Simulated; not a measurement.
# SiO2 (P3_121): Sc_Si, q = −1, part 2 of 2

Wanted: the geometry of Sc_Si at charge −1 in SiO2 (P3_121), and the states that it brings. We take a cell of 72 host atoms with 1 Si taken out and 1 Sc put in.

Plane-wave PAW DFT, r2SCAN; relaxation and single points of a defect supercell at fixed charge in a uniform background.

So far: The starting structure; Geometry, r2SCAN.

### 3. Levels and charges at this geometry

Level of this step: plane-wave PAW DFT, r2SCAN; single point of a charged defect supercell on the structure relaxed with r2SCAN; PAW set soft_1.

The relaxed structure is kept and the sampling changed to a 2×2×2 shifted mesh. This run also reports how far each state near the gap is spread.

The sampling is now a 2×2×2 shifted mesh.

Input file qm1.point/input.yaml:

```yaml
crystal:
  checkpoint: "../qm1.relax.run"
  host: checkpoint
total_charge: -1
basis:
  ecutwfc: 500
  xc_grid: 2
hamiltonian:
  xc: r2scan
  pseudopotentials: { kind: paw, paw: { folder: soft_1 } }
kpoints:
  mp_grid: { grid: [2, 2, 2], shift: [0.5, 0.5, 0.5] }
scf:
  occupations: { method: fermi_dirac, width: 0.01 }
  max_iter: 80
output:
  forces: true
  eigenvalues: true
  charged_corrections:
    epsilon: [2.49, 2.49, 2.52]
    static_epsilon: [4.64, 4.64, 4.86]
    defect_position: [0.265514, 0.265514, 0.5]
  eigenstates: { localisation: true }
  populations: true
  band_densities: [{ bands: [v1, v1] }, { bands: [c1, c1] }]
  write_density: true
  write_potential: true
  volumetric_format: npy
  elf: true
checkpoint:
  read: "../qm1.relax.run"
  write: "../qm1.point.run"
  compress: false
  write_wavefunctions: false
  write_every: 100000
```

Run with:

```console
$ dft run input.yaml --threads 4 --pin off --max-ram 7536MiB --backend cpu --events-out ev --progress --plain --runs-dir out
```

Numbers of over 12 decimals in the logs are rounded to 6 here.

The program printed:

```text
[...]
crystal.checkpoint: the structure is that of <dir>, a `relax` run, at its step 7: its result, under r2scan at a charge of -1 e; 72 atoms read, 0 with a starting moment; crystal.structure_sha256 for this input is
[...]
Crystal: 72 atoms, lattice volume = 908.797 Å³
Basis set: ecut = 500 eV, 23025 PW (Γ), exchange–correlation on 144×144×160 points (8 copies of the dense FFT grid, shifted against one another)
Bands: 268, of which v1, the nominal top of the filled ones, is band 196 counted from 1 (195 counted from 0)
Symmetry: 1 space group operations
[...]
k-points: 4 of 8 (time reversal used)
[...]
Stability of the state it starts from, as read at its close in the unpolarized treatment: not read negative (Ritz values of 1 − χ₀K, real part plus size of imaginary part, from 0.95 to 1.2, by its mixing steps under no symmetry)
[...]
SCF iter   4: F=-44218.705975 eV  HF=-44218.705975 eV  |F-HF|=8.19e-9  |Δ(HF+E_count)|=   2.35e-8  Δρ=2.24e-6  dr2=4.32e-8  dr2_τ=2.71e-9  ethr=2.55e-11  ⟨swp⟩=11.5  Hψ=8468  notcnv=0
SCF 1 converged in 4 iterations: F = -44218.705975 eV  dr2 = 4.32e-8
[...]
SCF converged after 4 iterations
Free energy (F): -44218.705975 eV
[...]
Internal energy: -44218.705975 eV  (E = F + TS)
E sigma→0 (E₀):  -44218.705975 eV
Fermi energy:    5.906902 eV
[...]
--- Forces (eV/Å), atoms counted from 1 ---
  atom   1  Si     0.00044034     0.00136482    -0.00003974
  atom   2  Si    -0.00029932    -0.00841735    -0.00111910
  [... 1 atom left out ...]
  atom   4  O      0.00710757     0.00040083     0.00789572
  [... 4 atoms left out ...]
  atom   9  O      0.00905652    -0.00379687    -0.00631979
  atom  10  Sc    -0.01141196    -0.01995936     0.00085610
  [... 1 atom left out ...]
  atom  12  Si    -0.00674990    -0.00384212     0.00118705
  [... 1 atom left out ...]
  atom  14  O     -0.00678827     0.00581271     0.00424106
  [... 1 atom left out ...]
  atom  16  O     -0.00283221     0.00681892    -0.01211512
  [... 13 atoms left out ...]
  atom  30  Si     0.00050094    -0.00551274    -0.00086356
  [... 1 atom left out ...]
  atom  32  O      0.00058428     0.00080446    -0.00179470
  [... 5 atoms left out ...]
  atom  38  Si    -0.00443745     0.00017584     0.00374508
  [... 34 atoms left out ...]
  max |Σ_I F_I| component: 1.56e-3 eV/Å
[...]
F Makov-Payne    = n/a  (the rows are of the electrons' constant alone; dft place-levels tells what screens the charge)
[...]
--- Band table (eV) ---
[...]
[... further k-points left out ...]
--- Löwdin populations: 72 sites ---
  site symbol       q [e]
     0     Si      2.2036
     1     Si      2.2549
  [... 1 atom left out ...]
     3      O      6.7914
  [... 4 atoms left out ...]
     8      O      6.7885
     9     Sc      9.7318
  [... 1 atom left out ...]
    11     Si      2.2550
  [... 1 atom left out ...]
    13      O      6.7884
  [... 1 atom left out ...]
    15      O      6.7914
  [... 13 atoms left out ...]
    29     Si      2.2533
  [... 1 atom left out ...]
    31      O      6.7991
  [... 5 atoms left out ...]
    37     Si      2.2533
  [... 34 atoms left out ...]
  spilling = 0.013170 (of n_electrons = 392.000000)
--- Band densities, each state counted as filled ---
  window                                       electrons  max residual (eV)  cut levels
  bands: [v1, v1]                               2.000000             1.4e-9           0
  bands: [c1, c1]                               2.000000             8.1e-5           0
```

Run time: 1.8 min. Hardware: 4 threads of Arm Neoverse V1, shared host; peak memory 5.3 GiB.

Under r2SCAN at a 2×2×2 shifted mesh the largest force component on this structure is 0.02 eV/Å.

States next to the filling edge at the first k-point, on the run's own zero (eigenstates.tsv). The participation number counts the atoms that a state is spread over, of 72; bands count from 0.

| spin | band | energy (eV) | occupation | participation | largest share on | share |
| --- | --- | --- | --- | --- | --- | --- |
| both | 190 | 2.233 | 2.00 | 10.7 | O16 | 0.19 |
| both | 191 | 2.317 | 2.00 | 10.0 | O4 | 0.17 |
| both | 192 | 2.329 | 2.00 | 10.4 | O14 | 0.17 |
| both | 193 | 2.496 | 2.00 | 7.6 | O14 | 0.27 |
| both | 194 | 2.510 | 2.00 | 6.7 | O9 | 0.30 |
| both | 195 | 2.692 | 2.00 | 6.1 | O4 | 0.26 |
| both | 196 | 9.549 | 0.00 | 65.7 | O61 | 0.02 |
| both | 197 | 10.005 | 0.00 | 1.9 | Sc10 | 0.72 |
| both | 198 | 10.084 | 0.00 | 1.8 | Sc10 | 0.74 |
| both | 199 | 10.255 | 0.00 | 50.2 | Sc10 | 0.07 |
| both | 200 | 10.296 | 0.00 | 47.5 | Sc10 | 0.06 |

Under r2SCAN at the first k-point of a 2×2×2 shifted mesh, the highest filled state is spread over 6 of 72 atoms, and the lowest empty one, 6.86 eV above it, is spread over 66 of 72 atoms.

Valence electrons by atom (Löwdin), nearest atoms first, with the excess over far atoms of the same element, which can also hold differences between inequivalent host sites (the log counts sites from 0):

| atom | distance from the centre (Å) | electrons | excess |
| --- | --- | --- | --- |
| Sc10 | 0.19 | 9.732 | - |
| O16 | 1.84 | 6.791 | -0.004 |
| O4 | 1.85 | 6.791 | -0.004 |
| O14 | 2.04 | 6.788 | -0.007 |
| O9 | 2.05 | 6.788 | -0.007 |
| Si12 | 3.08 | 2.255 | 0.049 |
| Si2 | 3.09 | 2.255 | 0.049 |
| Si30 | 3.25 | 2.253 | 0.047 |

Smooth density of the highest filled band in the ac plane at fractional y = 0.266, through the centre, with atoms of Si and O and Sc within 0.45 Å of it.

Ten steps, logarithmic in the rise over the least value, from '_' (0.00 Å⁻³) to '@' (0.28 Å⁻³), each cell a mean:
```
________________________________________________________
______________________....____________..________________
__________..__________..____________....________________
________....____________________________________________
________________________________________________________
______________......____________________________________
____________..::--::..__________________________________
____________::====--::..________________________________
____________::--==--::..________________________________
______________::::::..__________________________________
________________________::::::..________________________
______________________::++**++--..________________..::::
..______....__________::##@@%%++::________________::++++
..________......____..::==##**==..__....________..--====
______--**##**--..__..----::..______..__....____....____
__..--**@@@@%%++::____::::::..________..::..____________
____--**##%%**==::____________________....______________
......::====--::..______________________________________
..::..__......________________....______________________
______________________________......____________________
________________________________..______________________
________________________________________________________
________________________________________________________
________________________________________________________
```
Columns run along a (9.8 Å), rows up along c (10.8 Å). Atoms in or near the plane, at fractional coordinates: Si at (0.27, 0.00), Si at (0.00, 0.32), O at (0.48, 0.44), Sc at (0.28, 0.50), Si at (0.01, 0.83), O at (0.14, 0.89), O at (0.43, 0.94), Si at (0.77, 0.00), Si at (0.52, 0.33), O at (0.94, 0.44), Si at (0.78, 0.49), Si at (0.50, 0.83), O at (0.93, 0.94).

Smooth density of the lowest empty band in the ac plane at fractional y = 0.266, through the centre, with atoms of Si and O and Sc within 0.45 Å of it.

Ten steps, logarithmic in the rise over the least value, from '_' (0.02 × 1e-2 Å⁻³) to '@' (2.23 × 1e-2 Å⁻³), each cell a mean:
```
..----::::----====::++%%##==::======------====..++%%##==
..--::--##**::--==..##@@@@++--==--::++++..--==..##@@@@++
--==::++%%##==::==::--****::==++--==####----==::--****::
======::====..::==============++==::==--..--======--====
--==++++--::--====++++******----====----==++++++++****++
::--++++++========++++**++==::..::====++++++********++==
..::--==============++++==::..::..--++++++++++++++++==::
..::--====----::--========::____..--++++++====++++++==--
----======--......--======--------==++====----==++++====
==========::____..--==++==========++++====--====++++====
====++++==::--++====++====----====++++++++====++++==----
::====++++--==****==--::......::==++++**++======--::::..
..--======----****==..::++**==__::--==++++====::--##%%**
..--==--::....--==::..--**##++__......::::--==::==%%@@##
::==--..--==..__..::::..::--..__::..==**==..----..==++--
====--..====....--==========::::--::::==--..--====------
------........--====++++++++----====--::::--==++++++++++
....::--------====++++++++==::..--==========++++++++++--
....::--==========++++++==::..::..--==++++++++++++==--..
__..--====================::__....--==++++====++++==--..
----==++++==------====++====------==++++======++++++==--
==++++++++++==--====++++++++==++++++++++++++++++++++++==
==++++******++==++**++++====++++++********++******++====
--==++++++**++====++==::..::==++++++******==++++--::..::
```
Columns run along a (9.8 Å), rows up along c (10.8 Å). Atoms in or near the plane, at fractional coordinates: Si at (0.27, 0.00), Si at (0.00, 0.32), O at (0.48, 0.44), Sc at (0.28, 0.50), Si at (0.01, 0.83), O at (0.14, 0.89), O at (0.43, 0.94), Si at (0.77, 0.00), Si at (0.52, 0.33), O at (0.94, 0.44), Si at (0.78, 0.49), Si at (0.50, 0.83), O at (0.93, 0.94).

ELF in the ac plane at fractional y = 0.266, through the centre, with atoms of Si and O and Sc within 0.45 Å of it. It is the smooth field of the valence electrons, not physical close to the nuclei.

Ten even steps from '_' (0.01) to '@' (0.83), each cell a mean:
```
**..::++##%%++::::%%@@@@@@@@++....==**##==::::%%@@%%@@@@
**::++%%@@@@@@++::%%@@##%%@@**::==%%@@@@@@==::%%@@####@@
++::##@@@@@@@@++..++%%@@@@@@==::##@@@@@@@@++..++%%@@@@@@
::::++@@@@@@%%==__..++####==....++%%@@@@%%==__..++**##==
::::::==++++==..______....::----::--==++==..______......
**##++::________________::**%%@@**--________________::==
##%%**::____..::::______--##@@@@%%++..______________::++
****==..__..==****--____::##%%%%##==________..______..==
----..____::==++++--..____--++++--..______..::::______..
____________........____________________..::--::..______
..________::++**##++....----::________..::::::....::----
##::______++%%====##--==%%@@%%==____......::::::**%%@@@@
%%--__....--**++****--##@@@@@@**....--====::::**@@@@%%@@
%%--::++**==--====::==@@@@%%@@##::--##%%@@**::**@@%%**@@
##::++%%@@@@%%--____==%%@@@@%%==--##@@@@@@%%--::##@@@@@@
::..++@@@@@@@@##::__..==**++--::::##@@@@@@##::__::++**++
::::--**##%%%%**..____......::--::--++**##++..____....::
%%##==::::--::..________..==##%%##==......__________::**
@@%%**::________________..++%%@@@@**::____________..==##
%%%%++..______..::..____..++%%@@%%++..____....______--##
++==::______..--==--..____::****++..____..::--::____..--
__________..::==++==..________..________..----::..______
__________....::--::..::::..__________....::::....::::..
--____..::::..::::--**%%%%##--____........::::--##%%%%##
```
Columns run along a (9.8 Å), rows up along c (10.8 Å). Atoms in or near the plane, at fractional coordinates: Si at (0.27, 0.00), Si at (0.00, 0.32), O at (0.48, 0.44), Sc at (0.28, 0.50), Si at (0.01, 0.83), O at (0.14, 0.89), O at (0.43, 0.94), Si at (0.77, 0.00), Si at (0.52, 0.33), O at (0.94, 0.44), Si at (0.78, 0.49), Si at (0.50, 0.83), O at (0.93, 0.94).

From the caveats of place-levels on the r2SCAN run of this state at a 2×2×2 shifted mesh, each cut to its opening words:

- charge −1: it parts from the run at its places by a charge that spreads by about 2.3 Å along one vector (1.9 Å or more is wide), by its potential at epsilon [2.49, 2.49, [...]
- charge −1: its alignment with the host at atomic sites is doubtful: the mean over the far sites moves by -0.0522 eV from their farther parts to their nearer, more than [...]
- charge −1: its displacements don't fall off away from the defect: farther atoms stand 0.083 Å off the host's places

### 4. Summary of results

```
charge                                                                 : −1
total moment                                                           : none, the run has no spin polarisation
energy gained in the first finished relaxation of this state as set up : 11.77 eV, from the randomly displaced start
largest displacement from the ideal sites                              : 0.47 Å
neighbours of Sc10                                                     : O 1.93, O 1.93, O 1.95, O 1.95, Si 3.18, Si 3.18, Si 3.19, Si 3.20 Å
move of Sc10 off its site                                              : 0.19 Å
highest filled state at the first k-point                              : spread over 6 of 72 atoms
lowest empty state at the first k-point                                : 6.86 eV above it, spread over 66 of 72 atoms
```

What this shows: At charge −1 the cell relaxes by 11.77 eV from its start (a figure that depends in part on that start) in its first finished relaxation; after the last one (r2SCAN) atoms stand up to 0.47 Å from the ideal sites; at the first k-point the highest filled state is spread over 6 of 72 atoms and the lowest empty one lies 6.86 eV above it. place-levels (r2SCAN) holds charge −1 at 0 μB, and puts (−1/−2) at 6.65 eV (with band filling) above the valence top, with a gap of 6.60 eV. The energy fell by 11.767 eV from the randomly displaced start; against the sites as typed, O9 ends farthest off, by 0.47 Å, once the mean shift is taken out. Against a neutral run at the same places, place-levels reads the difference in charge as wide (2.32 Å where it is widest against the cell, wide from 1.88 Å); the carrier so read can be that of either run. Limits: r2SCAN makes the gap too small and tends to spread out bound carriers.

[Logs are printed without paths, hosts, clocks, repeated set-up lines and the standing remarks that a program may print on its own settings, such as how far it seeks lower states.]

[Hosts, paths, dates, database ids (printed as entryN), source tags and the programs' standing remarks are cut or masked in the printed files.]

[A defect's name tells the site on which it was built; relaxed atoms can leave that site.]

[For some hosts the program warned that the k-mesh of the response run may be too coarse for force constants and the static dielectric constant; such warnings are not shown here.]
